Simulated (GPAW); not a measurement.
# AgI (Iodargyrite): plasmons and their dispersion

What would EELS show for AgI (Iodargyrite) at finite q? The cell comes from an older database entry, whose edges can differ from later determinations, mostly by under a per cent.

Calculated with GPAW 26.7.0; DFT, PBE, plane-wave PAW (GPAW data sets), scalar-relativistic, RPA, finite momentum transfer.

The database entry behind the starting cell is an old determination (1935), so it need not match the best structure at ambient conditions.

**1. The starting structure**

The structure is hexagonal, space group P6_3mc (No. 186). Conventional cell: a = 4.590 Å, b = 4.590 Å, c = 7.520 Å, α = 90.00°, β = 90.00°, γ = 120.00°. I has 4 Ag at 2.78 to 2.82 Å nearest. Nearest to Ag lie 4 I at 2.78 to 2.82 Å. Farther neighbours and most contacts between anions are not listed.

**2. Ground state**

The self-consistent density comes first; it also tells whether there is a gap, which decides the occupations and the need for a Drude term.

This step: DFT, PBE, plane-wave PAW (GPAW data sets), scalar-relativistic, ground state (GPAW 26.7.0).

gs.py reads:

```python
from ase import Atoms
from ase.dft.bandgap import bandgap
from gpaw import GPAW, PW, FermiDirac

atoms = Atoms(['I', 'I', 'Ag', 'Ag'],
              cell=[[4.590000000000, 0.000000000000, 0.000000000000],
                    [-2.295000000000, 3.975056603400, 0.000000000000],
                    [0.000000000000, 0.000000000000, 7.520000000000]],
              scaled_positions=[[0.333333333300, 0.666666666700, 0.500000000000],
                                [0.666666666700, 0.333333333300, 0.000000000000],
                                [0.333333333300, 0.666666666700, 0.130000000000],
                                [0.666666666700, 0.333333333300, 0.630000000000]],
              pbc=[True, True, True])
atoms.calc = GPAW(mode=PW(500), xc='PBE', kpts={'size': (6, 6, 3), 'gamma': True},
                  occupations=FermiDirac(0.05), maxiter=150, txt='gs.txt')
print('energy (eV)', atoms.get_potential_energy())
print('Fermi level (eV)', atoms.calc.get_fermi_level())
print('valence electrons', atoms.calc.get_number_of_electrons())
print('gap (eV)', bandgap(atoms.calc, output=None)[0])
print('direct gap (eV)', bandgap(atoms.calc, direct=True, output=None)[0])
atoms.calc.write('gs.gpw')
```

Started as:

```console
$ OMP_NUM_THREADS=1 python gs.py
```

Numbers of over 12 decimals in the logs are rounded to 6 here.

Output:

```text
__  _  _
 | _ |_)|_||  |
 |__||  | ||/\| - 26.7.0

Versions:
  Python: 3.12.14
  ASE:    3.29.0
  Numpy:  2.5.5
  Scipy:  1.18.1
  Libxc:  7.0.0

Input parameters:
  mode=PW(ecut=500.0),
  kpts=MonkhorstPack(size=(6, 6, 3), gamma=True),
  maxiter=150,
  occupations=Occupations(name='fermi-dirac', width=0.05, fixmagmom=False),
  xc=XC(name='PBE')

Diagonalizing LCAO Hamiltonian
Converting LCAO to pw mode

            Ag
[...]
|         16 |         0.022 |     2.000 |
|         17 |         0.022 |     2.000 |
[...]
|         30 |         9.726 |     0.000 |
|         31 |        10.374 |     0.000 |

Gap: 1.374 eV
Transition (v -> c):
  (s=0, k=0, n=23, [0.00, 0.00, 0.00]) -> (s=0, k=0, n=24, [0.00, 0.00, 0.00])
No difference between direct/indirect transitions

--- standard output ---
energy (eV) -9.712123
Fermi level (eV) 3.729205
valence electrons 48.0
gap (eV) 1.373721
direct gap (eV) 1.373721
[key lines of the parts left out:]
Converged in 8 steps
Free energy:      -9.712123
dipole moment: (0.000021, 0.000036, -39.886047)  # |e|*Ang
```

Run time: 30 s. Hardware: 1 thread of Arm Neoverse V1, shared host; peak memory 0.2 GiB.

This step gave:

* energy: -9.712 eV
* Fermi energy: 3.729 eV
* gap on the k-mesh: 1.374 eV
* direct gap on the mesh: 1.374 eV
* electrons: 48

There is a gap, 1.37 eV on this mesh (points off the mesh can give less).

**3. Bands for the response**

The response needs many more empty bands than the density does.

This step: DFT, PBE, plane-wave PAW (GPAW data sets), scalar-relativistic, bands at fixed density (GPAW 26.7.0).

nscf.py reads:

```python
from ase.dft.bandgap import bandgap
from gpaw import GPAW, FermiDirac

calc = GPAW('gs.gpw').fixed_density(kpts={'size': (9, 9, 4), 'gamma': True}, nbands=126, convergence={'bands': 120},
                                    occupations=FermiDirac(0.001), txt='nscf.txt')
print('gap (eV)', bandgap(calc, output=None)[0])
print('direct gap (eV)', bandgap(calc, direct=True, output=None)[0])
print('top band over the Fermi level (eV)', min(calc.get_eigenvalues(kpt=k)[119] for k in range(len(calc.get_ibz_k_points()))) - calc.get_fermi_level())
calc.write('full.gpw', mode='all')
```

Started as:

```console
$ OMP_NUM_THREADS=1 python nscf.py
```

Output:

```text
Diagonalizing LCAO Hamiltonian
Converting LCAO to pw mode
convergence criteria:
- Maximum integral of absolute [eigenst]ate change: 4e-08 eV^2 / valence electron
maximum number of iterations: 150

SCF iterations
|iter     |      energy | eigst |  dens |
|iter:   1||             | +3.83 |       |
|iter:   2||             | +2.63 |       |
|iter:   3||             | +1.68 |       |
[...]
|iter:  21||             | -7.10 |       |
|iter:  22||             | -7.30 |       |
|iter:  23||             | -7.45c|       |
SCF steps: 23
  __  _  _
 | _ |_)|_||  |
 |__||  | ||/\| - 26.7.0

Versions:
  Python: 3.12.14
  ASE:    3.29.0
  Numpy:  2.5.5
  Scipy:  1.18.1
  Libxc:  7.0.0

Input parameters:
  mode=PW(ecut=500.0),
  convergence={'bands': 120},
  gpts=array([24, 24, 40]),
  kpts=MonkhorstPack(size=(9, 9, 4), gamma=True),
  maxiter=150,
  nbands=126,
  occupations=Occupations(name='fermi-dirac', width=0.001, fixmagmom=False),
  parallel={},
  xc=XC(name='PBE')

--- standard output ---
gap (eV) 1.373721
direct gap (eV) 1.373721
top band over the Fermi level (eV) 38.904731
```

Wall time 13 min (1 thread); peak memory 0.52 GiB.

**4. Loss at finite momentum**

At finite momentum transfer the loss function −Im 1/ε shows plasmons and single-particle transitions.

This step: DFT, PBE, plane-wave PAW (GPAW data sets), scalar-relativistic, RPA, finite momentum transfer (GPAW 26.7.0).

eels.py reads:

```python
import numpy as np
from gpaw.response.df import DielectricFunction

df = DielectricFunction('full.gpw', frequencies={'type': 'nonlinear', 'domega0': 0.03, 'omega2': 8},
                        ecut=50,
                        eta=0.15,
                        nbands=120,
                        txt='df.txt')
for i, q_c in enumerate([[0.1111111111, 0.0000000000, 0.0000000000], [0.2222222222, 0.0000000000, 0.0000000000], [0.3333333333, 0.0000000000, 0.0000000000], [0.4444444444, 0.0000000000, 0.0000000000]]):
    df.get_eels_spectrum(xc='RPA', q_c=np.array(q_c), filename=f'eels_{i}.csv')
```

Started as:

```console
$ OMP_NUM_THREADS=1 python eels.py
```

Output:

```text
Using integrator: PointIntegrator
NonLinearFrequencyDescriptor(from 0.000 to 98.221 eV, 539 points)
Nonperiodic BCs:  [False False False]
Using integrator: PointIntegrator
NonLinearFrequencyDescriptor(from 0.000 to 98.221 eV, 539 points)
Nonperiodic BCs:  [False False False]

Calculating chi0 body with:
    Ground state adapter containing:
    Number of spins: 1
    Number of kpoints: 324
    Number of irreducible kpoints: 43
    Number of completely occupied states: 24
    Number of partially occupied states: 24

    Linear response parametrization:
    q_c: [0.1111111111, 0.0, 0.0]
    Number of frequency points: 539
    Planewave cutoff: 50.0
    Number of bands: 120
    Number of planewaves: 109
    Broadening (eta): 0.15

Integrating chi0 body.

Symmetries of q_c:
    Direct symmetries (Uq -> q): 2
    Indirect symmetries (TUq -> q): 0
In total 2 allowed symmetries.

180 groups of equivalent kpoints. 44.444444% reduction.

Integral kind: spectral function
```

Elapsed: 13 min, on 1 thread; peak memory 0.55 GiB.

This step gave:

```
centre of weight of the strongest loss peak in the window : 16.93 eV
```

The momentum lies along (0.87, 0.50, 0.00). The loss function −Im 1/ε(q,E) by energy loss; read off at these points:

| energy loss (eV) | q = 0.18 Å⁻¹ | q = 0.35 Å⁻¹ | q = 0.53 Å⁻¹ | q = 0.70 Å⁻¹ |
| --- | --- | --- | --- | --- |
| 0.0 | 0 | 0 | 0 | 0 |
| 1.0 | 0.00302 | 0.00206 | 0.00156 | 0.00128 |
| 2.0 | 0.0307 | 0.00975 | 0.00417 | 0.00304 |
| 3.0 | 0.0420 | 0.0422 | 0.0221 | 0.00952 |
| 4.0 | 0.0881 | 0.0646 | 0.0511 | 0.0393 |
| 5.0 | 0.134 | 0.126 | 0.117 | 0.112 |
| 6.0 | 0.137 | 0.145 | 0.134 | 0.122 |
| 7.0 | 0.189 | 0.167 | 0.155 | 0.150 |
| 8.0 | 0.244 | 0.240 | 0.225 | 0.211 |
| 9.0 | 0.362 | 0.360 | 0.335 | 0.278 |
| 10.0 | 0.536 | 0.516 | 0.478 | 0.414 |
| 11.0 | 0.701 | 0.641 | 0.589 | 0.506 |
| 12.0 | 0.927 | 0.843 | 0.719 | 0.615 |
| 13.0 | 0.998 | 0.909 | 0.773 | 0.591 |
| 13.6 | 1.04 | 0.943 | 0.800 | 0.657 |
| 14.0 | 0.991 | 0.917 | 0.817 | 0.715 |
| 15.0 | 0.848 | 0.837 | 0.796 | 0.729 |
| 15.4 | 0.982 | 0.930 | 0.868 | 0.755 |
| 16.0 | 0.874 | 0.845 | 0.800 | 0.715 |
| 17.0 | 0.939 | 0.945 | 0.919 | 0.879 |
| 17.5 | 1.10 | 1.08 | 1.03 | 0.932 |
| 17.6 | 1.11 | 1.09 | 1.02 | 0.933 |
| 17.8 | 1.08 | 1.06 | 1.00 | 0.942 |
| 18.0 | 1.04 | 1.01 | 0.981 | 0.914 |
| 19.0 | 0.854 | 0.873 | 0.897 | 0.894 |
| 20.0 | 0.853 | 0.904 | 0.925 | 0.910 |
| 21.0 | 0.775 | 0.785 | 0.798 | 0.794 |
| 22.0 | 0.791 | 0.785 | 0.780 | 0.784 |
| 23.0 | 0.762 | 0.752 | 0.722 | 0.699 |
| 24.0 | 0.634 | 0.628 | 0.624 | 0.619 |
| 25.0 | 0.567 | 0.563 | 0.578 | 0.588 |
| 26.0 | 0.532 | 0.532 | 0.532 | 0.549 |
| 27.0 | 0.505 | 0.483 | 0.472 | 0.472 |
| 28.0 | 0.464 | 0.454 | 0.435 | 0.433 |
| 29.0 | 0.456 | 0.442 | 0.437 | 0.437 |
| 30.0 | 0.435 | 0.432 | 0.422 | 0.424 |
| 31.0 | 0.369 | 0.378 | 0.378 | 0.370 |
| 32.0 | 0.342 | 0.359 | 0.375 | 0.378 |
| 33.0 | 0.288 | 0.305 | 0.328 | 0.339 |
| 34.0 | 0.270 | 0.281 | 0.301 | 0.317 |
| 35.0 | 0.255 | 0.274 | 0.298 | 0.310 |
| 36.0 | 0.232 | 0.244 | 0.260 | 0.275 |

**5. What came out**

```json
{
  "centre of weight of the strongest loss peak in the window (loss at finite momentum, q = 0.18 per Å)": "16.9 eV"
}
```

In words: At q = 0.18 Å⁻¹ the loss function has distinct maxima near 13.6 eV, 15.5 eV, 17.6 eV and 21.6 eV. Loss at finite momentum: the centre of weight of the main loss peak, taken over the points above half height, moves from 16.9 eV at q = 0.18 Å⁻¹ to 18.7 eV at 0.70 Å⁻¹. Heights and fine structure depend on the k-mesh and the broadening typed. Spin-orbit coupling is left out although heavy atoms are present. The window ends at 36 eV, and stronger loss can lie above it. Excitons are missing, and the PBE gap sets the onset of loss too low as a rule.

[Machine, clock and banner lines and Python warnings are left out of the logs.]

[Logs are printed without paths, hosts, clocks, repeated set-up lines and the standing remarks that a program may print on its own settings, such as how far it seeks lower states.]

[Hosts, paths, dates, database ids (printed as entryN), source tags and the programs' standing remarks are cut or masked in the printed files.]
